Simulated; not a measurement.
# The antisite Si_C (site 1) in SiC (P6_3mc) at charge −2, part 2 of 2

How does the lattice of SiC (P6_3mc) respond to Si_C (site 1) at charge −2, and which states lie at the filling edge? The model is a cell of 108 host atoms with 1 C taken out and 1 Si put in.

Plane-wave PAW DFT, r2SCAN; relaxation and single points of a defect supercell at fixed charge in a uniform background.

So far: The structure; Geometry, r2SCAN.

## 2. Geometry, r2SCAN (continued)

Level of this step: plane-wave PAW DFT, r2SCAN; relaxation of all atoms of a defect supercell at fixed charge in a uniform background; PAW set soft_1.

The steps of the relaxation:

| step | energy less that of the first step (eV) | largest force component (eV/Å) |
| --- | --- | --- |
| 1 | 0.0000 | 14.3339 |
| 2 | -6.8490 | 3.6819 |
| 3 | -8.5586 | 0.8016 |
| 4 | -8.6178 | 0.0963 |
| 5 | -8.2909 | 0.5331 |
| 6 | -8.6212 | 0.0083 |

Relaxation step 5 was tried and not accepted.

The atoms that moved most (Å, from the sites as typed, ahead of the random displacement, the mean shift of all atoms taken out):

| atom | dx | dy | dz | length |
| --- | --- | --- | --- | --- |
| Si51 | 0.007 | -0.003 | 0.288 | 0.288 |
| Si53 | -0.206 | -0.110 | -0.094 | 0.252 |
| Si101 | -0.010 | 0.232 | -0.093 | 0.251 |
| Si89 | 0.178 | -0.105 | -0.092 | 0.227 |
| C93 | 0.049 | 0.020 | 0.073 | 0.090 |
| C104 | -0.024 | 0.057 | -0.066 | 0.090 |
| C56 | -0.060 | -0.006 | -0.065 | 0.089 |
| C45 | 0.008 | -0.049 | 0.074 | 0.089 |

The largest force component ends at 0.0083 eV/Å, within the tolerance of 0.02 eV/Å. The energy fell by 8.62 eV, counted from the randomly displaced start.

Neighbours of Si59 at the end:

| atom | distance (Å) |
| --- | --- |
| Si89 | 2.136 |
| Si53 | 2.140 |
| Si101 | 2.141 |
| Si51 | 2.147 |
| C71 | 3.119 |
| C23 | 3.120 |
| C107 | 3.125 |
| C11 | 3.126 |
| C57 | 3.131 |
| C95 | 3.131 |
| C47 | 3.132 |
| C45 | 3.149 |
| C93 | 3.151 |
| Si50 | 3.175 |
| C92 | 3.178 |

## 3. Levels and charges at this geometry

Defect states can disperse in a cell of this size, so the energy is taken again at a 2×2×2 shifted mesh, on the relaxed structure. This run also reports how far each state near the gap is spread, and the spin density at the nuclei.

The sampling is now a 2×2×2 shifted mesh.

Input file qm2_M2.point/input.yaml:

```yaml
crystal:
  checkpoint: "../qm2_M2.relax.run"
  host: checkpoint
total_charge: -2
basis:
  ecutwfc: 500
  xc_grid: 2
hamiltonian:
  xc: r2scan
  pseudopotentials: { kind: paw, paw: { folder: soft_1 } }
kpoints:
  mp_grid: { grid: [2, 2, 2], shift: [0.5, 0.5, 0.5] }
magnetization:
  spin_polarized: true
  initial_magnetization: 2
  spin_locking: { lock_magnetization: hard }
scf:
  occupations: { method: fermi_dirac, width: 0.01 }
  max_iter: 100
output:
  forces: true
  eigenvalues: true
  charged_corrections:
    epsilon: [7.09, 7.09, 7.35]
    static_epsilon: [10.43, 10.43, 10.95]
    defect_position: [0.555556, 0.444444, 0.541528]
  eigenstates: { localisation: true }
  populations: true
  efg: {}
checkpoint:
  read: "../qm2_M2.relax.run"
  write: "../qm2_M2.point.run"
  compress: false
  write_wavefunctions: false
  write_every: 100000
```

Command:

```sh
$ dft run input.yaml --threads 8 --pin off --max-ram 15073MiB --backend cpu --events-out ev --progress --plain --runs-dir out
```

Numbers of over 12 decimals in the logs are rounded to 6 here.

The log of the run:

```text
[...]
crystal.checkpoint: the structure is that of <dir>, a `relax` run, at its step 6: its result, under r2scan at a charge of -2 e; 108 atoms read, 0 with a starting moment; crystal.structure_sha256 for this input is
[...]
Crystal: 108 atoms, lattice volume = 1116.095 Å³
Basis set: ecut = 500 eV, 28399 PW (Γ), exchange–correlation on 144×144×240 points (8 copies of the dense FFT grid, shifted against one another)
Bands: 326, of which v1, the nominal top of the filled ones, is band 217 counted from 1 (216 counted from 0)
Symmetry: 1 space group operations
[...]
k-points: 4 of 8 (time reversal used)
[...]
Stability of the state it starts from, as read at its close in the collinear treatment: not read, because the mixer in use, unlike msr1, does not test its closes by its own steps (another_mixer); its run was given moments
Starting moments: Σ|m| = 2 μB on 108 of 108 sites; this step starts from the density that it was given
[...]
SCF iter  11: F=-48490.387041 eV  HF=-48490.387041 eV  |F-HF|=5.46e-10  |Δ(HF+E_count)|=  5.09e-10  Δρ=4.27e-7 (↑4.27e-7 ↓3.92e-7)  dr2=6.34e-9  dr2_τ=3.85e-11  dr2_m=2.45e-10  M=2.000 μB ∫|m|=2.055 μB  ethr=4.21e-12  ⟨swp⟩=3.2  Hψ=5796  notcnv=0
SCF 1 converged in 11 iterations: F = -48490.387041 eV  dr2 = 6.34e-9
[...]
this state was not tested for a lower state beside it, because the mixer in use, unlike msr1, does not test its closes by its own steps (another_mixer; see scf.mixing.algorithm and scf.lower_state_search)
SCF converged after 11 iterations
Magnetization: 2.0000 μB (218.0000 up, 216.0000 down)
Absolute magnetization: 2.0607 μB (∫|ρ↑−ρ↓|, with the PAW one-centre terms)
[...]
Per-site moments (μB) at R_I (Å): [(0.00343821, 0.775936), (0.00357135, 0.771236), (0.00587975, 0.776164), [... 105 left out ...]
Free energy (F): -48490.387041 eV
[...]
Internal energy: -48490.387041 eV  (E = F + TS)
E sigma→0 (E₀):  -48490.387041 eV
Entropy (-TS):   -0.000000 eV (-0.000 meV/atom)
Fermi energy:    12.165839 (↑ 12.335278, ↓ 11.073282) eV
[...]
--- Forces (eV/Å), atoms counted from 1 ---
  atom   1  Si     0.01931086    -0.00797739     0.02699540
  atom   2  Si    -0.07106464     0.05867046     0.05898471
  [... 8 atoms left out ...]
  atom  11  C     -0.07620835    -0.02068979    -0.05771662
  [... 35 atoms left out ...]
  atom  47  C     -0.01291681     0.05945297    -0.05635568
  [... 3 atoms left out ...]
  atom  51  Si     0.05707270    -0.02352657    -0.00607467
  [... 1 atom left out ...]
  atom  53  Si     0.06164978     0.00402035     0.05792956
  [... 5 atoms left out ...]
  atom  59  Si    -0.00909239     0.02211500    -0.02567118
  [... 11 atoms left out ...]
  atom  71  C     -0.05712404     0.03886968    -0.05135454
  [... 17 atoms left out ...]
  atom  89  Si     0.09816080    -0.04938154     0.09113414
  [... 5 atoms left out ...]
  atom  95  C     -0.04429884     0.01021442    -0.05587231
  [... 5 atoms left out ...]
  atom 101  Si     0.02584719    -0.08503894     0.05593459
  [... 5 atoms left out ...]
  atom 107  C     -0.00530989     0.11609541    -0.04872014
  [... 1 atom left out ...]
  max |Σ_I F_I| component: 5.02e-2 eV/Å
--- PAW observables at the nuclei: V_zz in 10²¹ V/m², potentials from the cell's mean, atoms counted from 1 ---
  [... 20 lines on atoms farther from the defect left out ...]
  atom  11  C  V_zz =    -0.883434   η = 0.6647   by run symmetry: allowed
            electrostatic potential = -418.730622 V   contact ρ = 865.629543 e/Å³   contact ρ_s (e/Å³): all electrons +0.143095, valence +0.133558
  [... 70 lines on atoms farther from the defect left out ...]
  atom  47  C  V_zz =    -0.832953   η = 0.5129   by run symmetry: allowed
[...]
atom  51  Si V_zz =    -2.078070   η = 0.0638   by run symmetry: allowed
[...]
atom  53  Si V_zz =    -2.456022   η = 0.0280   by run symmetry: allowed
[...]
atom  59  Si V_zz =    +0.133175   η = 0.7544   by run symmetry: allowed
[...]
atom  71  C  V_zz =    -0.837901   η = 0.4824   by run symmetry: allowed
[...]
atom  89  Si V_zz =    -2.617650   η = 0.0240   by run symmetry: allowed
[...]
atom  95  C  V_zz =    -0.834391   η = 0.5084   by run symmetry: allowed
[...]
atom 101  Si V_zz =    -2.434871   η = 0.0399   by run symmetry: allowed
[...]
atom 107  C  V_zz =    -0.884412   η = 0.6669   by run symmetry: allowed
[...]
F Makov-Payne    = n/a  (the rows are of the electrons' constant alone; dft place-levels tells what screens the charge)
[...]
--- Band table (eV; the first three rows and the last of 8) ---
[...]
[... further k-points left out ...]
--- Löwdin populations: 108 sites ---
  site symbol       q [e]    m [muB]
     0     Si      2.9498     0.0156
     1     Si      2.9469     0.0164
  [... 8 atoms left out ...]
    10      C      4.9841     0.0075
  [... 35 atoms left out ...]
    46      C      4.9835     0.0093
  [... 3 atoms left out ...]
    50     Si      3.1942     0.0380
  [... 1 atom left out ...]
    52     Si      3.1916     0.0196
  [... 5 atoms left out ...]
    58     Si      4.2165     0.0150
  [... 11 atoms left out ...]
    70      C      4.9839     0.0094
  [... 17 atoms left out ...]
    88     Si      3.1959     0.0215
  [... 5 atoms left out ...]
    94      C      4.9834     0.0093
  [... 5 atoms left out ...]
   100     Si      3.1913     0.0197
  [... 5 atoms left out ...]
   106      C      4.9841     0.0074
  [... 1 atom left out ...]
  spilling = 0.010950 (of n_electrons = 434.000000)
```

It took 4.4 min on 8 threads of Arm Neoverse V1, shared host; peak memory 11 GiB; 35 min of CPU time.

Under r2SCAN at a 2×2×2 shifted mesh the largest force component on this structure is 0.16 eV/Å, so it isn't at rest in these settings.

From eigenstates.tsv, first k-point; energies on the run's zero. The participation number counts the atoms that a state is spread over, of 108; bands count from 0.

| spin | band | energy (eV) | occupation | participation | largest share on | share |
| --- | --- | --- | --- | --- | --- | --- |
| down | 210 | 8.859 | 1.00 | 70.7 | C12 | 0.03 |
| down | 211 | 8.953 | 1.00 | 67.6 | C72 | 0.03 |
| down | 212 | 9.061 | 1.00 | 73.4 | C31 | 0.03 |
| down | 213 | 9.289 | 1.00 | 21.7 | Si59 | 0.16 |
| down | 214 | 9.555 | 1.00 | 16.6 | Si59 | 0.18 |
| down | 215 | 9.731 | 1.00 | 12.9 | Si59 | 0.20 |
| down | 216 | 12.269 | 0.00 | 97.7 | Si51 | 0.02 |
| down | 217 | 12.308 | 0.00 | 97.0 | Si88 | 0.02 |
| down | 218 | 12.566 | 0.00 | 95.7 | Si76 | 0.02 |
| down | 219 | 12.618 | 0.00 | 94.2 | Si75 | 0.02 |
| down | 220 | 12.894 | 0.00 | 104.6 | Si59 | 0.01 |
| up | 212 | 9.045 | 1.00 | 73.4 | C31 | 0.03 |
| up | 213 | 9.270 | 1.00 | 22.2 | Si59 | 0.15 |
| up | 214 | 9.532 | 1.00 | 16.9 | Si59 | 0.18 |
| up | 215 | 9.707 | 1.00 | 13.1 | Si59 | 0.20 |
| up | 216 | 12.158 | 1.00 | 93.9 | Si51 | 0.02 |
| up | 217 | 12.206 | 1.00 | 93.2 | Si88 | 0.02 |
| up | 218 | 12.465 | 0.00 | 92.5 | Si76 | 0.02 |
| up | 219 | 12.525 | 0.00 | 91.0 | Si75 | 0.02 |
| up | 220 | 12.812 | 0.00 | 104.6 | Si59 | 0.02 |
| up | 221 | 13.277 | 0.00 | 98.5 | Si100 | 0.02 |
| up | 222 | 13.391 | 0.00 | 99.0 | Si89 | 0.02 |

Under r2SCAN at the first k-point of a 2×2×2 shifted mesh, the highest filled state is spin up, spread over 93 of 108 atoms, and the lowest empty one, 0.06 eV above it, is spin down, spread over 98 of 108 atoms.

Löwdin populations of the atoms near the centre, and their excess over far atoms of the same element, which can also hold differences between inequivalent host sites (the log counts sites from 0):

| atom | distance from the centre (Å) | electrons | excess |
| --- | --- | --- | --- |
| Si59 | 0.03 | 4.216 | 1.256 |
| Si89 | 2.11 | 3.196 | 0.235 |
| Si101 | 2.13 | 3.191 | 0.231 |
| Si53 | 2.14 | 3.192 | 0.231 |
| Si51 | 2.18 | 3.194 | 0.234 |
| C95 | 3.12 | 4.983 | -0.008 |
| C47 | 3.12 | 4.984 | -0.008 |
| C107 | 3.12 | 4.984 | -0.007 |

The atoms' spheres hold 0.40 of the 2 μB, none over 0.01 μB.

Isotropic hyperfine couplings from the contact spin densities (Fermi contact term with core polarisation, no dipolar part), the largest:

| atom | isotope | distance from the centre (Å) | contact spin density (e/Å³) | A (MHz) |
| --- | --- | --- | --- | --- |
| Si59 | 29Si | 0.03 | 0.383 | -25.2 |
| C105 | 13C | 4.35 | 0.215 | 17.9 |
| C9 | 13C | 4.35 | 0.214 | 17.8 |
| C81 | 13C | 4.37 | 0.202 | 16.9 |
| C71 | 13C | 3.13 | 0.180 | 15.0 |
| C23 | 13C | 3.13 | 0.180 | 15.0 |
| C36 | 13C | 8.90 | 0.179 | 14.9 |
| C82 | 13C | 7.33 | 0.176 | 14.7 |
| C96 | 13C | 7.76 | 0.173 | 14.4 |
| C48 | 13C | 7.76 | 0.173 | 14.4 |

From the caveats of place-levels on the r2SCAN run of this state at a 2×2×2 shifted mesh, each cut to its opening words:

- charge −2 (2 μB): it parts from the run at its places by a charge that spreads by about 3.7 Å along one vector (1.4 Å or more is wide), by its potential at epsilon [7.09, 7.09, [...]
- charge −2 (2 μB): its alignment with the host at atomic sites is doubtful: the mean over the far sites moves by -0.1654 eV from their farther parts to their nearer, more than [...]
- charge −2 (2 μB): its sublattices stand up to 0.0379 Å off the host's, which by the two runs' forces adds about +0.03 eV to its energy against the host's, and moves the band [...]
- charge −2 (2 μB): its moments are held at its close (magnetization.spin_locking), by a field of 0.041 eV a Bohr magneton, and its energy and levels are of the state that this [...]
- charge −2 (2 μB): flagged: stability check not made

## 4. Results

```yaml
charge: −2
total_moment: 2.00 μB, locked in the input
energy_over_the_lowest_state_of_this_charge_uncorrected: 0.03 eV
energy_gained_in_the_first_finished_relaxation_of_this_state_as_set_up: 8.62 eV, from the randomly displaced start
largest_displacement_from_the_ideal_sites: 0.29 Å
neighbours_of_si59: Si 2.14, Si 2.14, Si 2.14, Si 2.15, C 3.12, C 3.12, C 3.13, C 3.13, C 3.13, C 3.13, C 3.13, C 3.15, C 3.15, Si 3.17 Å
move_of_si59_off_its_site: 0.03 Å
highest_filled_state_at_the_first_k_point: spin up, spread over 93 of 108 atoms
lowest_empty_state_at_the_first_k_point: 0.06 eV above it, spin down, spread over 98 of 108 atoms
```

At charge −2 the cell relaxes by 8.62 eV from its start (a figure that depends in part on that start) in its first finished relaxation; after the last one (r2SCAN) atoms stand up to 0.29 Å from the ideal sites; at the first k-point the highest filled state is spread over 93 of 108 atoms and the lowest empty one lies 0.06 eV above it. place-levels (r2SCAN) holds charge −2 at 0 μB (lowest) and 2 μB (0.02 eV over the lowest), and puts (−1/−2) at 2.45 eV (with band filling) above the valence top, with a gap of 2.37 eV. Another run of this charge, with another spin or start, lies 0.03 eV lower under r2SCAN at a 2×2×2 shifted mesh, a margin that sampling or further relaxation can turn. The energy fell by 8.621 eV from the randomly displaced start; against the sites as typed, Si51 ends farthest off, by 0.29 Å, once the mean shift is taken out. Under r2SCAN the spin or a carrier reads as spread out; as far as it is, those hyperfine couplings shrink as the cell grows and aren't those of a centre alone. Keep in mind: r2SCAN makes the gap too small and tends to spread out bound carriers; force components of up to 0.16 eV/Å remain in a run at the final settings.

[Logs are printed without paths, hosts, clocks, repeated set-up lines and the standing remarks that a program may print on its own settings, such as how far it seeks lower states.]

[Hosts, paths, dates, database ids (printed as entryN), source tags and the programs' standing remarks are cut or masked in the printed files.]

[A defect's name tells the site on which it was built; relaxed atoms can leave that site.]

[For some hosts the program warned that the k-mesh of the response run may be too coarse for force constants and the static dielectric constant; such warnings are not shown here.]
